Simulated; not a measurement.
# Al2O3 (R-3c):Tl_Al, thermodynamic levels from a 80-atom cell, part 2 of 2

Charge states of Tl_Al in Al2O3 (R-3c), set against the band edges. Model: a cell of 80 host atoms with 1 Al taken out and 1 Tl put in.

Place-levels on PBEsol runs: charge-transition levels and formation energies with image-charge correction and potential alignment at the atomic sites; PAW set soft_1.

So far: Set-up; The runs of each charge state.

## Step 3: place-levels, PBEsol

A charged cell interacts with its images and the background, and its potential has another zero than the host's. place-levels removes the first by a point-charge model, screened by the static dielectric constant since the ions have relaxed around the charge, and the second by comparing potentials at atoms far from the defect.

The host is a run of the defect-free crystal in the same cutoffs, grids and k-points, so that basis and sampling errors cancel in part in the differences. The host is run in a cell of 10 atoms on a matching mesh. Its band edges are searched through the zone by a band path, so the gap is smaller than, or equal to, that on the mesh. Chemical potentials are energies per atom of Al (fcc) and Tl (hcp), run with the same functional and cutoff.

Contents of levels.point.yaml:

```yaml
host:
  run: host.point.run
states: [qm2.point.run, qm1_M1.point.run, q0.point.run, q0_M2.point.run, qp1_M1.point.run, qp1_M3.point.run]
geometry_from:
  qm2.point.run: qm2.relax.run
  qm1_M1.point.run: qm1_M1.relax.run
  q0.point.run: q0.relax.run
  q0_M2.point.run: q0_M2.relax.run
  qp1_M1.point.run: qp1_M1.relax.run
  qp1_M3.point.run: qp1_M3.relax.run
  host.point.run: host.relax.run
chemical_potentials:
  Al:
    energy: -524.554572
    dataset: <sha256 of the dataset>
  Tl:
    energy: -11297.672379
    dataset: "<sha256 of the dataset>"
epsilon: [3.29, 3.29, 3.26]
static_epsilon: [9.66, 9.66, 11.75]
vertical:
  - { from: qm2.point.run, to: qm2.point_neutral.run }
  - { from: qm1_M1.point.run, to: qm1_M1.point_neutral.run }
  - { from: qp1_M1.point.run, to: qp1_M1.point_neutral.run }
  - { from: qp1_M3.point.run, to: qp1_M3.point_neutral.run }
```

The run is started by

```
$ dft place-levels levels.point.yaml -- --threads 4 --pin off --max-ram 7536MiB
```

The program printed:

```text
[... repeated set-up lines and file paths are left out, and long positions are rounded to six places ...]
(+1/0) 0.088 eV above the valence edge, 5.950 eV under the conduction edge
(0/-1) 4.637 eV above the valence edge, 1.401 eV under the conduction edge
(-1/-2) 4.975 eV above the valence edge, 1.063 eV under the conduction edge
formation energy of charge +1: +8.005 eV with the Fermi level at the valence edge
formation energy of charge 0: +8.093 eV with the Fermi level at the valence edge
formation energy of charge -1: +12.730 eV with the Fermi level at the valence edge
formation energy of charge -2: +17.705 eV with the Fermi level at the valence edge
vertical -2 to 0: no energy, since no alignment is typed
  the change from vertical[0].from (qm2.point.run) to vertical[0].to (qm2.point_neutral.run): by its potential at epsilon [3.29, 3.29, 3.26] it stands at 0.459 0.460 0.459, with an rms radius of about 2.2 Å (1.3 1.3 1.3 Å across the planes of the cell's [...]
vertical -1 to 0: no energy, since no alignment is typed
  the change from vertical[1].from (qm1_M1.point.run) to vertical[1].to (qm1_M1.point_neutral.run): by its potential at epsilon [3.29, 3.29, 3.26] it stands at 0.452 0.451 0.451, with an rms radius of about 2.0 Å (1.2 1.2 1.2 Å across the planes of the cell's [...]
vertical +1 to 0: no energy, since no alignment is typed
  the change from vertical[2].from (qp1_M1.point.run) to vertical[2].to (qp1_M1.point_neutral.run): by its potential at epsilon [3.29, 3.29, 3.26] it stands at 0.451 0.450 0.452, with an rms radius of about 3.3 Å (1.9 1.9 1.9 Å across the planes of the cell's [...]
vertical +1 to 0: no energy, since no alignment is typed
  the change from vertical[3].from (qp1_M3.point.run) to vertical[3].to (qp1_M3.point_neutral.run): by its potential at epsilon [3.29, 3.29, 3.26] it stands at 0.808 0.808 0.808, with an rms radius of about 3.9 Å (2.3 2.3 2.3 Å across the planes of the cell's [...]
  edges by pbesol, gap 6.038 eV; the host is sampled to repeats of 19.09 Å
  the defect's cells are sampled to repeats of 19.09 Å, like sampling
  charge +1: -54603.7815 eV with its correction of +0.518 eV, at epsilon [9.66, 9.66, 11.75], aligned at sites: +0.2889 eV, mean over 29 atomic sites at or beyond 4.77 Å from the defect at [0.4260, 0.4260, 0.4260], with +0.000000 for the charge's moments and [...]
  states[4] (qp1_M1.point.run): levels filled in part (TS 0.003 eV): its energy is of no whole electron's
  charge 0: +0.000 eV for its dipole among its images, +0.000 omitted
  charge -1: -54584.0457 eV with its correction of -0.079 eV, at epsilon [9.66, 9.66, 11.75], aligned at sites: +0.3080 eV, mean over 29 atomic sites at or beyond 4.77 Å from the defect at [0.4260, 0.4260, 0.4260], with +0.000000 for the charge's moments and [...]
  charge -2: -54571.5656 eV with its correction of +0.291 eV, at epsilon [9.66, 9.66, 11.75], aligned at sites: +0.3123 eV, mean over 29 atomic sites at or beyond 4.77 Å from the defect at [0.4260, 0.4260, 0.4260], with +0.000000 for the charge's moments and [...]
  charge +1: states[5] (qp1_M3.point.run) stands 3.790 eV higher, with a moment of 3.00 μB against 1.00
  charge 0: states[3] (q0_M2.point.run) stands 3.877 eV higher, with a moment of 2.00 μB against 0.00
  states[3] (q0_M2.point.run): levels filled in part (TS 0.004 eV): its energy is of no whole electron's
  of states[4] (qp1_M1.point.run): it parts from the run at its places by a charge that spreads by about 1.9 Å along one vector (1.4 Å or more is wide), by its potential at epsilon [3.29, 3.29, 3.26], taken for that of held ions (one typed too small widens [...]
  of states[2] (q0.point.run): its alignment with the host at atomic sites is doubtful: the mean over the far sites moves by -0.0769 eV from their farther parts to their nearer, more than 0.05 eV. [...]
  of states[1] (qm1_M1.point.run): its alignment with the host at atomic sites is doubtful: the mean over the far sites moves by -0.0994 eV from their farther parts to their nearer, more than 0.05 eV. [...]
  of states[0] (qm2.point.run): it parts from the run that its charge is read beside by 2 carriers, of which the mean alone is read, by its potential at epsilon [3.29, 3.29, 3.26], taken for that of held ions (one typed too small widens it): that is narrow, [...]
  of states[5] (qp1_M3.point.run): it parts from the run at its places by a charge that spreads by about 2.3 Å along one vector (1.4 Å or more is wide), by its potential at epsilon [3.29, 3.29, 3.26], taken for that of held ions (one typed too small widens [...]
  of states[3] (q0_M2.point.run): its alignment with the host at atomic sites is doubtful: the mean over the far sites moves by -0.0870 eV from their farther parts to their nearer, more than 0.05 eV. [...]
  of vertical[0].from (qm2.point.run): its displacements don't fall off away from the defect: farther atoms stand 0.022 Å off the host's places. [...]
  of vertical[0].to (qm2.point_neutral.run): its displacements don't fall off away from the defect: farther atoms stand 0.022 Å off the host's places. [...]
  of vertical[1].from (qm1_M1.point.run): its displacements don't fall off away from the defect: farther atoms stand 0.019 Å off the host's places. [...]
  of vertical[1].to (qm1_M1.point_neutral.run): its displacements don't fall off away from the defect: farther atoms stand 0.019 Å off the host's places. [...]
  vertical[2].from (qp1_M1.point.run): levels filled in part (TS 0.003 eV): its energy is of no whole electron's
  of vertical[2].from (qp1_M1.point.run): its displacements don't fall off away from the defect: farther atoms stand 0.013 Å off the host's places. [...]
  of vertical[2].to (qp1_M1.point_neutral.run): its displacements don't fall off away from the defect: farther atoms stand 0.013 Å off the host's places. [...]
  of vertical[3].from (qp1_M3.point.run): its displacements don't fall off away from the defect: farther atoms stand 0.022 Å off the host's places. [...]
  of vertical[3].to (qp1_M3.point_neutral.run): its displacements don't fall off away from the defect: farther atoms stand 0.022 Å off the host's places. [...]
```

Run time: 0.67 s. Hardware: 4 threads of Arm Neoverse V1, shared host.

Levels between the charges placed, in eV above the valence top:

|  | gap (eV) | (+1/0) | (0/−1) | (−1/−2) |
| --- | --- | --- | --- | --- |
| PBEsol | 6.04 | 0.09 | 4.64 | 4.97 |

Corrections by state:

| charge | moment (μB) | image terms and alignment (eV) | band filling (eV) | ε used | over the lowest of its charge, as the program ranks them, band filling apart (eV) |
| --- | --- | --- | --- | --- | --- |
| +1 | 1.0 | 0.518 | - | principal values (9.66, 9.66, 11.75) | 0.000 |
| 0 | 0.0 | 0.000 | - | - | 0.000 |
| −1 | 1.0 | -0.079 | - | principal values (9.66, 9.66, 11.75) | 0.000 |
| −2 | 0.0 | 0.291 | - | principal values (9.66, 9.66, 11.75) | 0.000 |
| +1 | 3.0 | 0.487 | - | principal values (9.66, 9.66, 11.75) | 3.790 |
| 0 | 2.0 | 0.000 | - | - | 3.877 |

The charged structures listed were also run neutral, and place-levels reads from each pair, by the potential or the spins, how wide the charge is by which they differ; that can be the carrier of either run.

| charge | rms radius (Å) | spread where it is widest against the cell (Å) | wide from (Å) | reading |
| --- | --- | --- | --- | --- |
| +1 | 3.3 | 1.91 | 1.36 | wide |
| −1 | 2.0 | 1.16 | 1.36 | narrow |
| −2 | 2.2 | 1.26 | 1.36 | narrow |

The neutral runs of these pairs need not share the spin of the lowest neutral state, and very wide values only mean spread over the cell.

From the program's caveats on the states, each cut to its opening words:

- charge +1 (1 μB): it parts from the run at its places by a charge that spreads by about 1.9 Å along one vector (1.4 Å or more is wide), by its potential at epsilon [3.29, 3.29, [...]
- charge +1 (1 μB): its alignment with the host at atomic sites is doubtful: the mean over the far sites moves by -0.0596 eV from their farther parts to their nearer, more than [...]
- charge +1 (1 μB): its displacements don't fall off away from the defect: farther atoms stand 0.013 Å off the host's places
- charge 0: its alignment with the host at atomic sites is doubtful: the mean over the far sites moves by -0.0769 eV from their farther parts to their nearer, more than [...]
- charge 0: its displacements don't fall off away from the defect: farther atoms stand 0.015 Å off the host's places
- charge −1 (1 μB): its alignment with the host at atomic sites is doubtful: the mean over the far sites moves by -0.0994 eV from their farther parts to their nearer, more than [...]
- charge −1 (1 μB): its displacements don't fall off away from the defect: farther atoms stand 0.019 Å off the host's places
- charge −2: it parts from the run that its charge is read beside by 2 carriers, of which the mean alone is read, by its potential at epsilon [3.29, 3.29, 3.26], taken for [...]
- charge −2: its alignment with the host at atomic sites is doubtful: the mean over the far sites moves by -0.1216 eV from their farther parts to their nearer, more than [...]
- charge −2, +1 (3 μB): its displacements don't fall off away from the defect: farther atoms stand 0.022 Å off the host's places
- charge +1 (3 μB): it parts from the run at its places by a charge that spreads by about 2.3 Å along one vector (1.4 Å or more is wide), by its potential at epsilon [3.29, 3.29, [...]
- charge +1 (3 μB): its alignment with the host at atomic sites is doubtful: the mean over the far sites moves by -0.0712 eV from their farther parts to their nearer, more than [...]
- charge +1 (3 μB): its moments are held at its close (magnetization.spin_locking), by a field of 1.620 eV a Bohr magneton, and its energy and levels are of the state that this [...]
- charge 0 (2 μB): its alignment with the host at atomic sites is doubtful: the mean over the far sites moves by -0.0870 eV from their farther parts to their nearer, more than [...]

The host's formation energy from the elements is -3.093 eV per atom; it sets how far the chemical potentials can move.

Limit set by the element alone; other compounds of these elements are not counted. Chemical potentials from the elements' reference states: Al 0.00 eV, O -5.15 eV, Tl 0.00 eV. Formation energies (Al-rich), with the Fermi level at the valence top and at the conduction bottom (gap 6.04 eV):

| charge | at valence top (eV) | at conduction bottom (eV) | correction included (eV) |
| --- | --- | --- | --- |
| +1 | 8.00 | 14.04 | 0.52 |
| 0 | 8.09 | 8.09 | 0.00 |
| −1 | 12.73 | 6.69 | -0.08 |
| −2 | 17.70 | 5.63 | 0.29 |

| Fermi level (eV) | lowest formation energy (eV) |
| --- | --- |
| 0.00 | 8.00 |
| 0.55 | 8.09 |
| 1.10 | 8.09 |
| 1.65 | 8.09 |
| 2.19 | 8.09 |
| 2.74 | 8.09 |
| 3.30 | 8.09 |
| 3.84 | 8.09 |
| 4.39 | 8.09 |
| 4.94 | 7.79 |
| 5.49 | 6.73 |
| 6.04 | 5.63 |

Limit set by the element alone; other compounds of these elements are not counted. Chemical potentials from the elements' reference states: O 0.00 eV, Al -7.73 eV, Tl 0.00 eV. Formation energy by charge state (O-rich; gap 6.04 eV):

| charge | at valence top (eV) | at conduction bottom (eV) | correction included (eV) |
| --- | --- | --- | --- |
| +1 | 0.27 | 6.31 | 0.52 |
| 0 | 0.36 | 0.36 | 0.00 |
| −1 | 5.00 | -1.04 | -0.08 |
| −2 | 9.97 | -2.10 | 0.29 |

```csv
Fermi level (eV),lowest formation energy (eV)
0.00,0.27
0.55,0.36
1.10,0.36
1.65,0.36
2.19,0.36
2.74,0.36
3.30,0.36
3.84,0.36
4.39,0.36
4.94,0.06
5.49,-1.01
6.04,-2.10
```

## Step 4: Effect of the sampling

The relaxations' own energies give the levels at their sampling, for comparison.

Contents of levels.relax_mesh.yaml:

```yaml
host:
  run: host.relax.run
states: [qm2.relax.run, qm1_M1.relax.run, q0.relax.run, q0_M2.relax.run, qp1_M1.relax.run, qp1_M3.relax.run]
chemical_potentials:
  Al:
    energy: -524.554572
    dataset: <sha256 of the dataset>
  Tl:
    energy: -11297.672379
    dataset: "<sha256 of the dataset>"
```

The run is started by

```
$ dft place-levels levels.relax_mesh.yaml -- --threads 4 --pin off --max-ram 7536MiB
```

The program printed:

```text
(+1/0) 0.110 eV above the valence edge, 5.926 eV under the conduction edge
(0/-1) 4.558 eV above the valence edge, 1.478 eV under the conduction edge
(-1/-2) 4.871 eV above the valence edge, 1.165 eV under the conduction edge
formation energy of charge +1: +8.018 eV with the Fermi level at the valence edge
formation energy of charge 0: +8.128 eV with the Fermi level at the valence edge
formation energy of charge -1: +12.686 eV with the Fermi level at the valence edge
formation energy of charge -2: +17.557 eV with the Fermi level at the valence edge
  edges by pbesol, gap 6.036 eV; the host is sampled to repeats of 9.55 Å
[... the lines on each state left out ...]
```

The job ended after 0.2 s (4 threads).

Levels between neighbouring charges, in eV above the valence top:

|  | gap (eV) | (+1/0) | (0/−1) | (−1/−2) |
| --- | --- | --- | --- | --- |
| one point at (¼, ¼, ¼) | 6.04 | 0.11 | 4.56 | 4.87 |
| a 2×2×2 shifted mesh | 6.04 | 0.09 | 4.64 | 4.97 |

Going from one point at (¼, ¼, ¼) to a 2×2×2 shifted mesh moves the levels that carry no band-filling term by up to 0.10 eV and formation energies against the elements by up to 0.15 eV.

## Step 5: Summary of results

* gap of the host: 6.04 eV (PBEsol)
* level (plus 1/0): 0.09 eV above the valence top
* level (0/minus 1): 4.64 eV above the valence top
* level (minus 1/minus 2): 4.97 eV above the valence top
* lowest of the charges placed, just above the valence top (0.02 eV): +1
* lowest of the charges placed, just below the conduction bottom (0.02 eV): −2
* lowest formation energy at mid-gap of the charges run, Al-rich: 8.09 eV
* lowest formation energy at mid-gap of the charges run, O-rich: 0.36 eV

In words: Of the charges placed (−2, −1, 0 and +1), the lowest changes at 0.09 eV (+1/0), 4.64 eV (0/−1) and 4.97 eV (−1/−2) above the valence top, in a gap of 6.04 eV. (+1/0) lies nearer to a band edge than the share of the finite-size correction in it (0.52 eV), and that correction holds for a localised charge alone. (+1/0) lies 0.09 eV from a band edge, less than the doubt on such levels. Charges above +1 and below −2 were not placed, so these runs say nothing of levels that involve them. States placed: +1 at 1 μB and 3 μB; 0 at 0 μB and 2 μB; −1 at 1 μB; −2 at 0 μB. Other spin states or structures, where not listed, weren't placed. Tl is taken at its element; compounds, which aren't counted here, bound the chemical potentials and would shift these formation energies. Going from one point at (¼, ¼, ¼) to a 2×2×2 shifted mesh moves the levels that carry no band-filling term by up to 0.10 eV and formation energies against the elements by up to 0.15 eV. The program doubts the alignment of potentials for at least one state, a sign that the cell is small. What this leaves open: PBEsol makes the gap too small and tends to spread out bound carriers; where a gas molecule sets a chemical potential or the host's formation energy, its binding is uncorrected; spin–orbit coupling, which can matter with heavy atoms, is left out; force components of up to 0.14 eV/Å remain in a run at the final settings.

Comparison with the measured values:

| quantity | measured | PBEsol |
| --- | --- | --- |
| band gap (least gap of the host; the measured gap is an optical one, which needn't be the least gap) (eV) | 8.7 | 6.04 (-2.66 eV) |

Measured values from pmc:5906618 (2018).

How well it matches: The band gap is off by -2.66 eV: a clear miss. Local and semilocal functionals usually give gaps below the measured ones. An optical gap can lie under the band gap by the exciton's binding. Zero-point and thermal motion shift the measured gap.

[Logs are printed without paths, hosts, clocks, repeated set-up lines and the standing remarks that a program may print on its own settings, such as how far it seeks lower states.]

[Hosts, paths, dates, database ids (printed as entryN), source tags and the programs' standing remarks are cut or masked in the printed files.]

[Where a table of states has a column of steps, it counts the stored structures, which are thinned; the runs took as many ionic steps or more.]

[A defect's name tells the site on which it was built; relaxed atoms can leave that site.]

[For some hosts the program warned that the k-mesh of the response run may be too coarse for force constants and the static dielectric constant; such warnings are not shown here.]
